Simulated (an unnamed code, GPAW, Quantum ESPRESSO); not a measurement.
# Bands by layer and vacuum level of bilayer T-SnO2, part 8 of 8

Wanted: the bands by layer, the work function or ionisation potential, and valence spectra of bilayer T-SnO2.

unnamed code, Quantum ESPRESSO 7.5 and GPAW 26.7.0; DFT, PBEsol, plane-wave PAW, default files, scalar-relativistic (the session's first sound run).

So far, gap on the k-mesh (eV): step 3 (relaxing the atoms, PBEsol) 2.24; step 4 (bands by layer, PBEsol) 2.22; step 5 (with spin–orbit coupling, PBEsol spin-orbit) 2.22; step 6 (Quantum ESPRESSO: self-consistent run) 2.22; step 10 (the same cell in GPAW, PBEsol, GPAW) 2.21.

## Step 11: GPAW with atomic orbitals

This step: DFT, PBEsol, PAW datasets of GPAW, numerical atomic orbitals (LCAO), scalar-relativistic (GPAW 26.7.0).

An atomic-orbital basis pays off in large cells; this run shows what it costs in accuracy.

run.py reads:

```python
import json
import numpy as np
from ase import Atoms
from ase.parallel import paropen
from gpaw import GPAW, PW, FermiDirac, Mixer, MixerDif, setup_paths

setup_paths.insert(0, '.')
atoms = Atoms(['O', 'Sn', 'O', 'O', 'Sn', 'O'],
              cell=[[3.230576, -0.0, 0.0], [-1.615288, 2.797761, 0.0], [0.0, 0.0, 22.426885]],
              scaled_positions=[[0.666667, 0.333333, 0.656898], [-0.0, 0.0, 0.612936], [0.333333, 0.666667, 0.569083], [0.333333, 0.666667, 0.430917], [0.0, 0.0, 0.387064], [0.666667, 0.333333, 0.343102]],
              pbc=(True, True, True))
params = dict(mode='lcao',
              xc='PBEsol',
              kpts={'size': (12, 12, 1), 'gamma': True},
              occupations=FermiDirac(0.02),
              nbands=-8,
              maxiter=200,
              txt='gs.txt',
              basis='dzp',
              h=0.2,
              mixer=Mixer(0.05, 8, 80))
atoms.calc = calc = GPAW(**params)
atoms.get_potential_energy()
ef = calc.get_fermi_level()
nk, ns = len(calc.get_ibz_k_points()), calc.get_number_of_spins()
out = dict(free=atoms.get_potential_energy(force_consistent=True), ef=ef, nel=calc.get_number_of_electrons(), cell=atoms.cell[:], frac=atoms.get_scaled_positions(wrap=False),
           eig=[[calc.get_eigenvalues(k, s) for k in range(nk)] for s in range(ns)], forces=atoms.get_forces(apply_constraint=False))
out['v'] = calc.get_electrostatic_potential().mean(axis=(0, 1))
out['site_potential'] = calc.get_atomic_electrostatic_potentials()
dos = calc.dos(shift_fermi_level=False)
e = ef + np.arange(-30, 12, 0.05)
out['e'], out['dos'] = e - ef, dos.raw_dos(e, width=0.12)
kpts = [[0.333333, 0.333333, 0.0], [0.316667, 0.316667, 0.0], [0.3, 0.3, 0.0], [0.283333, 0.283333, 0.0], ..., [0.35, 0.3, 0.0]]  # list cut here
bands = calc.fixed_density(kpts=kpts, symmetry='off', txt='bands.txt')
out['band_e'] = [[bands.get_eigenvalues(k, s) for k in range(len(kpts))] for s in range(ns)]
bands.write('bands.gpw', mode='all')
with paropen('out.json', 'w') as f:
    json.dump(out, f, default=lambda a: a.tolist())
```

Started as:

```
> gpaw-setup -f PBEsol O > setup.log
> gpaw-setup -f PBEsol Sn > setup.log
> OMP_NUM_THREADS=1 mpirun -n 8 gpaw python run.py > run.log
```

Numbers of over 12 decimals in the logs are rounded to 6 here.

The program printed:

```text
__  _  _
 | _ |_)|_||  |
 |__||  | ||/\| - 26.7.0

units:  Angstrom and eV
cores:  8
OpenMP: True

Versions:

Paths:

Git-hashes:

OMP_NUM_THREADS: 1

Environment variables:
  GPAW_CPUPY:          False
  GPAW_DEBUG:          False
  GPAW_MPI_BACKEND:    cgpaw
  GPAW_MPI_OPTIONS:    None
  GPAW_NO_C_EXTENSION: False
  GPAW_NO_GPU_MPI:     False
  GPAW_TRACE:          False
  GPAW_USE_GPUS:       False

Input parameters:
  mode=LCAO(),
  basis={'default': 'dzp'},
  h=0.2,
  kpts=MonkhorstPack(size=(12, 12, 1), gamma=True),
  maxiter=200,
  mixer=Pulay(name='pulay', nmaxold=8, beta=0.05, weight=80, sigma=0.015, g_ss=None),
  nbands=-8,
  occupations=Occupations(name='fermi-dirac', width=0.02, fixmagmom=False),
  xc=XC(name='PBEsol')

            O
       SnO

         O

       Sn   O

Atoms  # Å, Bohr magnetons
|   | symbol |         x |        y |         z |    initial magnetic moments |
|---|--------|-----------|----------|-----------|-----------------------------|
| 0 |      O |  1.615290 | 0.932586 | 14.732176 | ( 0.0000,  0.0000,  0.0000) |
| 1 |     Sn |  0.000000 | 0.000000 | 13.746245 | ( 0.0000,  0.0000,  0.0000) |
| 2 |      O | -0.000002 | 1.865175 | 12.762759 | ( 0.0000,  0.0000,  0.0000) |
| 3 |      O | -0.000002 | 1.865175 |  9.664126 | ( 0.0000,  0.0000,  0.0000) |
| 4 |     Sn |  0.000000 | 0.000000 |  8.680640 | ( 0.0000,  0.0000,  0.0000) |
| 5 |      O |  1.615290 | 0.932586 |  7.694709 | ( 0.0000,  0.0000,  0.0000) |

Unit cell  # Å
| periodic |         x |         y |         z |   lengths |     angles |
|----------|-----------|-----------|-----------|-----------|------------|
|      yes |  3.230576 | -0.000000 |  0.000000 |  3.230576 |  90.000000 |
|      yes | -1.615288 |  2.797761 |  0.000000 |  3.230576 |  90.000000 |
|      yes |  0.000000 |  0.000000 | 22.426885 | 22.426885 | 119.999999 |

Number of symmetries: 2
Symmetry operations  # r_c * U_cc + t_c -> r_c
|   | kind |            matrix            |
|---|------|------------------------------|
| 0 |  E   |  1, 0, 0,  0, 1, 0,  0, 0, 1 |
| 1 |  σ   |  1, 0, 0,  0, 1, 0,  0, 0,-1 |

BZ-sampling:
  Number of BZ points: 144
  Number of IBZ points: 74

  Monkhorst-Pack size: [12, 12, 1]
  Monkhorst-Pack shift: [0.041667, 0.041667, 0.0]

K-points  # in reciprocal-cell coordinates
|     |                                coordinates |     weight |
|-----|--------------------------------------------|------------|
|   0 | ( -0.00000000,  -0.00000000,   0.00000000) | 0.00694444 |
|   1 | ( -0.00000000,   0.08333333,   0.00000000) | 0.01388889 |
|   2 | ( -0.00000000,   0.16666667,   0.00000000) | 0.01388889 |
|   3 | ( -0.00000000,   0.25000000,   0.00000000) | 0.01388889 |
|   4 | ( -0.00000000,   0.33333333,   0.00000000) | 0.01388889 |
|   5 | ( -0.00000000,   0.41666667,   0.00000000) | 0.01388889 |
[...]
| ... |                                            |            |
[...]
basis functions: 98
Spin-components: 1 (collinear spins)
Bands:           34
Projectors:      32
Spin-degeneracy: 2
Datatype:        <class 'complex'>

  Storage: CPU
  Wave functions: 3_945_088 bytes (493_136 per core)

Parallelization:
  kpt:    8
  domain: 1
  band:   1

Density:
  Valence electrons: 52.0
  Components: 1
  Grid points: [ 12  12 112]
  Charge: 0.0  # |e|

Potential:
  Grid points: [ 12  12 112]

species:
  O:
    name:    Oxygen
    Z:       8.0
    valence: 6
    core:    2
    charge:  0.0  # [|e|]
    compensation charges:
      type: gauss
      rc: 0.21  # [Å]
      lmax: 2
    cutoffs:
      filter: 1.17  # [Å]
      core: 0.83  # [Å]
    projectors
    | kind |    occ | energy [eV] | rcut [Å] |
    |------|--------|-------------|----------|
    |   2s |  2.000 |     -23.808 |    0.688 |
    |   2p |  4.000 |      -8.972 |    0.598 |
    |    s |        |       3.404 |    0.688 |
[...]
l=1, rc=2.8906 Bohr: 2p-dz split-valence wave
        l=2, rc=5.3906 Bohr: d-type Gaussian polarization
      Number of RI-basis functions 0

  Sn:
    name:    Tin
    Z:       50.0
    valence: 14
    core:    36
    charge:  0.0  # [|e|]
    compensation charges:
      type: gauss
      rc: 0.38  # [Å]
      lmax: 2
    cutoffs:
      filter: 2.23  # [Å]
      core: 2.35  # [Å]
    projectors
    | kind |    occ | energy [eV] | rcut [Å] |
    |------|--------|-------------|----------|
    |   5s |  2.000 |     -10.584 |    1.201 |
    |   5p |  2.000 |      -3.711 |    1.270 |
    |   4d | 10.000 |     -25.798 |    1.185 |
    |    s |        |      16.628 |    1.201 |
    |    p |        |      23.501 |    1.270 |
    |    d |        |       1.413 |    1.185 |

    LCAO basis set for Sn:
      Name: dzp
      File: Sn.dzp.basis.gz
      Number of radial functions: 7
      Number of spherical harmonics: 23
        l=0, rc=7.1250 Bohr: 5s-sz confined orbital
        l=1, rc=9.5469 Bohr: 5p-sz confined orbital
        l=2, rc=4.0625 Bohr: 4d-sz confined orbital
        l=0, rc=4.1250 Bohr: 5s-dz split-valence wave
        l=1, rc=5.6719 Bohr: 5p-dz split-valence wave
        l=2, rc=2.5938 Bohr: 4d-dz split-valence wave
        l=2, rc=9.5469 Bohr: d-type Gaussian polarization
      Number of RI-basis functions 0

Reference energy: -344007.674437  # eV

eigensolver:
  <gpaw.new.lcao.eigensolver.LCAOEigensolver object at 0x57da75fb60c0>
density mixing:
  Pulay-Mixer
  Linear mixing parameters: 0.05
  Old densities: 8
  Fourier metric: weight=80, sigma=0.015

occupation numbers:
  Fermi-Dirac:
    width: 0.0200  # eV

FastPoissonSolver using
    Stencil: 8*3+1=25 point O(h^6) finite-difference Laplacian
    FFT axes: [np.int64(0), np.int64(1), np.int64(2)]
    FST axes: []

xc functional:
  name: PBEsol with 2 nearest neighbor stencil
interpolation: tri-quintic # 5. degree polynomial

convergence criteria:
- Maximum [total energy] change in last 3 cyles: 0.0005 eV / valence electron
- Maximum integral of absolute [dens]ity change: 0.0001 electrons / valence electron
- Maximum integral of absolute [eigenst]ate change: 4e-08 eV^2 / valence electron
maximum number of iterations: 200

SCF iterations
|iter     |      energy | eigst |  dens |
|---------|-------------|-------|-------|
|iter:   1|  -36.693393 |      c|       |
|iter:   2|  -35.898233 |      c| -1.01 |
|iter:   3|  -33.740685 |      c| -1.06 |
|iter:   4|  -33.733747 |      c| -1.44 |
|iter:   5|  -33.636867 |      c| -1.64 |
|iter:   6|  -33.633410 |      c| -2.24 |
|iter:   7|  -33.632883c|      c| -2.60 |
|iter:   8|  -33.632209c|      c| -2.83 |
|iter:   9|  -33.632151c|      c| -3.13 |
|iter:  10|  -33.632131c|      c| -3.35 |
|iter:  11|  -33.632126c|      c| -4.01c|

Converged in 11 steps
Energy contributions relative to reference atoms: (reference = -344007.674437)

Energy contributions:
  Kinetic:          69.899997
  Coulomb:         -62.375185
  Zero:              3.318402
  External:          0.000000
  Xc:              -44.475340
  Entropy:          -0.000000
  Spinorbit:         0.000000
  ----------------------------
  Free energy:     -33.632126
  Extrapolated:    -33.632126

dipole moment: (-10.638974, -18.432626, -0.000000)  # |e|*Ang

Fermi level: -2.606
Eigenvalues  # (at kpt = [-0.000, -0.000, 0.000])
| band index |      eig [eV] | occ [0-2] |
|------------|---------------|-----------|
|          0 |       -23.500 |     2.000 |
|        ... |               |           |
|         18 |        -4.642 |     2.000 |
|         19 |        -4.611 |     2.000 |
|         20 |        -4.319 |     2.000 |
|         21 |        -4.297 |     2.000 |
|         22 |        -4.285 |     2.000 |
[...]
|         31 |         7.752 |     0.000 |
|         32 |         7.781 |     0.000 |
|         33 |         7.784 |     0.000 |

Gap: 2.269 eV
Transition (v -> c):
  (s=0, k=39, n=25, [0.25, 0.25, 0.00]) -> (s=0, k=0, n=26, [-0.00, -0.00, 0.00])
Direct/indirect transitions are different
Direct gap: 2.750 eV
Transition at: (s=0, k=0, n=25, [-0.00, -0.00, 0.00])

Forces  # eV/Ang
|        x |        y |        z |
|----------|----------|----------|
|  0.01133 | -0.00654 |  0.42074 |  # O    0
| -0.00010 |  0.00006 |  0.02439 |  # Sn   1
| -0.01127 |  0.00650 | -0.27360 |  # O    2
| -0.01127 |  0.00650 |  0.27360 |  # O    3
| -0.00010 |  0.00006 | -0.02439 |  # Sn   4
|  0.01133 | -0.00654 | -0.42074 |  # O    5

```

Numbers from this step:

* free energy: -33.63 eV
* Fermi energy: -2.606 eV
* gap on the k-mesh: 2.269 eV
* ionisation potential, upper face: 8.163 eV
* upper vacuum level less the lowest empty level (Kohn–Sham affinity): 5.894 eV
* ionisation potential, lower face: 8.163 eV

A(k,E), total over k along the path and E. Zero: valence-band maximum.

Ten even steps from '0' (0.0 eV⁻¹) to '9' (8.3 eV⁻¹), each cell a mean:
```
000000021000000002100000000000
000000002100000120000000000000
000000000120001200000000000000
000000000012221000000000000000
000000000000100000000000000000
000000000000000000000000000000
000000000000000000000000000000
000000000000000000000000000000
333322222111001122222222223333
333333333343334444444555544333
000112355568986422222223210000
000023211246566432222211221000
002310013531013432100000002200
232001333200000133321000000122
111232121000000012212333210001
543212210022322100121001123445
233321001210001210002322223322
000000012000000012000011110000
000000210000000001200000000000
000012100000000000021000000000
001220000000000000002211110000
332100000000000000000012222233
```
Columns: k along the path (Å⁻¹) from 0 to 3.07; rows upwards: E (eV) from -7.06 to 4.37.

Peaks of A(k,E) at the labelled points: for each region the eleven nearest the zero at most, each over 6 % of that point's highest, and the highest may be left out; weight and spread sum the levels within three half widths or 0.3 eV, so near peaks share levels. Peaks of the spectral function, the first 40 of 51 rows:

| point | weight on | E (eV) | A (1/eV) | weight near the peak | rms spread of levels (eV) |
| --- | --- | --- | --- | --- | --- |
| K | total | -6.86 | 4.216 | 2 | 0.018 |
| K | total | -3.88 | 7.955 | 4 | 0.043 |
| K | total | -2.8 | 4.147 | 2 | 0.041 |
| K | total | -0.28 | 5.58 | 4 | 0.152 |
| K | top | -6.86 | 1.585 | 0.753 | 0.018 |
| K | top | -3.88 | 2.662 | 1.349 | 0.045 |
| K | top | -2.8 | 1.239 | 0.594 | 0.041 |
| K | top | -0.28 | 1.95 | 1.289 | 0.139 |
| K | middle | -6.86 | 1.045 | 0.494 | 0.018 |
| K | middle | -3.88 | 2.631 | 1.301 | 0.038 |
| K | middle | -2.8 | 1.669 | 0.812 | 0.041 |
| K | middle | -0.28 | 1.68 | 1.423 | 0.174 |
| Γ | total | -3.66 | 3.252 | 2 | 0.087 |
| Γ | total | -1.38 | 9.925 | 8 | 0.178 |
| Γ | total | -1.04 | 11.14 | 9 | 0.191 |
| Γ | total | -0.5 | 3.155 | 2 | 0.227 |
| Γ | total | 2.28 | 2.52 | 2 | 0.173 |
| Γ | total | 2.6 | 2.508 | 2 | 0.173 |
| Γ | top | -3.64 | 1.135 | 0.697 | 0.087 |
| Γ | top | -1.38 | 2.991 | 2.455 | 0.177 |
| Γ | top | -1.04 | 3.531 | 2.786 | 0.19 |
| Γ | top | -0.5 | 1.07 | 0.682 | 0.226 |
| Γ | top | 2.28 | 0.912 | 0.728 | 0.173 |
| Γ | top | 2.6 | 0.912 | 0.728 | 0.173 |
| Γ | middle | -3.72 | 1.002 | 0.606 | 0.087 |
| Γ | middle | -1.38 | 3.943 | 3.09 | 0.178 |
| Γ | middle | -1.04 | 4.083 | 3.429 | 0.192 |
| Γ | middle | -0.5 | 1.015 | 0.636 | 0.226 |
| Γ | middle | 2.28 | 0.695 | 0.544 | 0.173 |
| Γ | middle | 2.6 | 0.683 | 0.544 | 0.173 |
| M | total | -6.66 | 4.187 | 2 | 0.022 |
| M | total | -4.48 | 3.925 | 2 | 0.05 |
| M | total | -3.28 | 4.344 | 2 | 0.011 |
| M | total | -1.36 | 3.04 | 2 | 0.12 |
| M | total | -1.16 | 3.19 | 2 | 0.12 |
| M | total | -0.56 | 5.887 | 4 | 0.174 |
| M | total | -0.2 | 3.226 | 4 | 0.174 |
| M | top | -6.66 | 1.529 | 0.731 | 0.022 |
| M | top | -4.48 | 1.285 | 0.655 | 0.05 |
| M | top | -3.28 | 1.457 | 0.672 | 0.011 |

From the valence-band maximum. The planar mean, electrostatic potential by z:

| z (Å) | planar mean, electrostatic potential (eV) |
| --- | --- |
| 0.0 | 8.16 |
| 0.5 | 8.16 |
| 1.0 | 8.16 |
| 1.5 | 8.16 |
| 2.0 | 8.16 |
| 2.5 | 8.16 |
| 3.0 | 8.16 |
| 3.5 | 8.16 |
| 4.0 | 8.16 |
| 4.5 | 8.16 |
| 5.0 | 8.16 |
| 5.5 | 8.16 |
| 6.0 | 8.14 |
| 6.5 | 7.91 |
| 7.0 | 6.11 |
| 7.5 | -4.22 |
| 8.0 | -9.39 |
| 8.5 | -18.5 |
| 9.0 | -15.4 |
| 9.5 | -9.83 |
| 10.0 | 0.180 |
| 10.5 | 6.96 |
| 11.0 | 8.03 |
| 11.5 | 7.97 |
| 12.0 | 6.56 |
| 12.5 | -2.03 |
| 13.0 | -9.52 |
| 13.5 | -17.1 |
| 14.0 | -16.9 |
| 14.5 | -9.50 |
| 15.0 | -1.80 |
| 15.5 | 6.61 |
| 16.0 | 7.98 |
| 16.5 | 8.15 |
| 17.0 | 8.16 |
| 17.5 | 8.16 |
| 18.0 | 8.16 |
| 18.5 | 8.16 |
| 19.0 | 8.16 |
| 19.5 | 8.16 |
| 20.0 | 8.16 |
| 20.5 | 8.16 |
| 21.0 | 8.16 |
| 21.5 | 8.16 |
| 22.0 | 8.16 |

The DOS has structure finer than the step of the table below, so its rows give means over 0.5 eV, whole bins alone (the curve runs from -22.1 to 7.99 eV). Peaks (eV: height): -19.81: 41.6, -15.21: 7.68, -0.61: 10.1.

The DOS by E, zero at the valence-band maximum; means over each step:

| E (eV) | DOS (states/eV/cell) |
| --- | --- |
| -21.5 | 0 |
| -21.0 | 1.53 |
| -20.5 | 6.82 |
| -20.0 | 24.9 |
| -19.5 | 6.77 |
| -19.0 | 0 |
| -18.5 | 0.0236 |
| -18.0 | 1.50 |
| -17.5 | 1.96 |
| -17.0 | 2.65 |
| -16.5 | 1.51 |
| -16.0 | 1.61 |
| -15.5 | 4.14 |
| -15.0 | 2.59 |
| -14.5 | 2.0e-4 |
| -14.0 | 0 |
| -13.5 | 0 |
| -13.0 | 0 |
| -12.5 | 0 |
| -12.0 | 0 |
| -11.5 | 0 |
| -11.0 | 0 |
| -10.5 | 0 |
| -10.0 | 0 |
| -9.5 | 0 |
| -9.0 | 0 |
| -8.5 | 0 |
| -8.0 | 0 |
| -7.5 | 0 |
| -7.0 | 0.784 |
| -6.5 | 2.90 |
| -6.0 | 1.31 |
| -5.5 | 1.01 |
| -5.0 | 0.811 |
| -4.5 | 2.17 |
| -4.0 | 4.63 |
| -3.5 | 3.70 |
| -3.0 | 3.29 |
| -2.5 | 2.71 |
| -2.0 | 2.47 |
| -1.5 | 4.94 |
| -1.0 | 4.05 |
| -0.5 | 8.79 |
| 0.0 | 4.43 |
| 0.5 | 0.00724 |
| 1.0 | 0 |
| 1.5 | 0 |
| 2.0 | 0.0114 |
| 2.5 | 0.189 |
| 3.0 | 0.295 |
| 3.5 | 0.510 |
| 4.0 | 0.617 |
| 4.5 | 0.730 |
| 5.0 | 2.00 |
| 5.5 | 2.72 |
| 6.0 | 1.57 |
| 6.5 | 0.813 |
| 7.0 | 1.68 |
| 7.5 | 1.97 |

Levels are drawn here with a half width of 0.15 eV, so heights of A(k,E) don't compare between steps with other widths.

## Step 12: The programs side by side

Each program ran the same cell and functional with its own potentials and basis. Levels are from each run's zero of energy. The LCAO run uses a double-zeta polarised basis, which isn't converged: its levels can miss those of plane waves by tenths of an eV or more, filled ones included.

| quantity | unnamed code | QE | GPAW | GPAW LCAO |
| --- | --- | --- | --- | --- |
| ionisation potential, upper face (eV) | 8.13 | 8.13 | 8.14 | 8.16 |
| level at K (eV) | -0.48 | -0.48 | -0.47 | -0.49 |
| level at K (eV) | -0.31 | -0.31 | -0.30 | -0.30 |
| level at K (eV) | -0.26 | -0.26 | -0.25 | -0.26 |
| level at K (eV) | -0.07 | -0.07 | -0.07 | -0.06 |
| level at Γ (eV) | -1.00 | -0.99 | -1.01 | -1.02 |
| level at Γ (eV) | -0.97 | -0.97 | -0.95 | -0.93 |
| level at Γ (eV) | -0.95 | -0.95 | -0.95 | -0.93 |
| level at Γ (eV) | -0.55 | -0.54 | -0.55 | -0.48 |
| level at M (eV) | -0.56 | -0.57 | -0.56 | -0.57 |
| level at M (eV) | -0.53 | -0.53 | -0.52 | -0.57 |
| level at M (eV) | -0.42 | -0.43 | -0.42 | -0.45 |
| level at M (eV) | -0.13 | -0.13 | -0.13 | -0.17 |

## Step 13: Outcome

```json
{
  "ionisation potential": "8.13 eV",
  "electron affinity (Kohn–Sham)": "5.91 eV"
}
```

The valence top of bilayer T-SnO2 lies 8.13 eV below the vacuum and the lowest empty level 5.91 eV without spin–orbit coupling (8.13 and 5.91 eV with it). The gap on the path is indirect, from a point between K and Γ to Γ; with spin–orbit coupling it is indirect, from a point between K and Γ to Γ, 2.22 eV. The scalar-relativistic gap is 0.15 eV wider than in the crystal as given, the usual direction, since the bands that disperse along the stacking narrow in few sheets; relaxation of the sheet may add to it. At 21.2 eV the valence spectrum has its highest listed peaks within 10.8 eV at 0.6 eV (O 2p), 1.4 eV (O 2p), 3.1 eV (O 2p), 3.6 eV (O 2p) and 4.0 eV (O 2p). At 1486.7 eV the valence spectrum has its highest listed peaks within 13 eV at 0.6 eV (O 2p), 3.7 eV (mixed, Sn 5p leading), 4.1 eV (mixed, Sn 5p leading), 6.0 eV (Sn 5s) and 6.4 eV (Sn 5s), and the deeper Sn 4d line at 19.6 eV is higher still (without the spin–orbit splitting that a measurement shows). The shell named is the one with most of the intensity, cross sections included, not always the one with most states there. In the main run, from 1486.7 eV towards hard X-rays the Sn 5s share grows by 8 points, as its cross section falls more slowly with photon energy than those of the shells it gains on. With spin-orbit coupling on, the ionisation potential stays within 0.02 eV. The plane-wave programs agree on the ionisation potential, upper face to 0.01 eV. Over the 12 levels in this table, those of QE differ from the unnamed code's by 0.004 eV on average and 0.007 eV at most, matching each to the nearest level within 0.3 eV. Over the 12 levels in this table, those of GPAW differ from the unnamed code's by 0.007 eV on average and 0.015 eV at most, matching each to the nearest level within 0.3 eV. Over the 12 levels in this table, those of GPAW LCAO differ from the unnamed code's by 0.024 eV on average and 0.070 eV at most, matching each to the nearest level within 0.3 eV. The structure comes from a computed Materials Project entry, not from a measurement. The in-plane lattice is the parent's, not this functional's own, and band edges are sensitive to such strain. Semilocal functionals put filled localised shells such as Sn 4d too near the top of the filled states. The affinity uses the Kohn–Sham gap, which is too small, so the true affinity is lower and the true ionisation potential usually higher.

[Logs are printed without paths, hosts, clocks, repeated set-up lines and the standing remarks that a program may print on its own settings, such as how far it seeks lower states.]

[Hosts, paths, dates, database ids (printed as entryN), source tags and the programs' standing remarks are cut or masked in the printed files.]

[Maps of the electrostatic potential energy from the unnamed code leave out the sawtooth potential of an applied field or a dipole correction, so their vacuum need not be flat; work functions include it.]
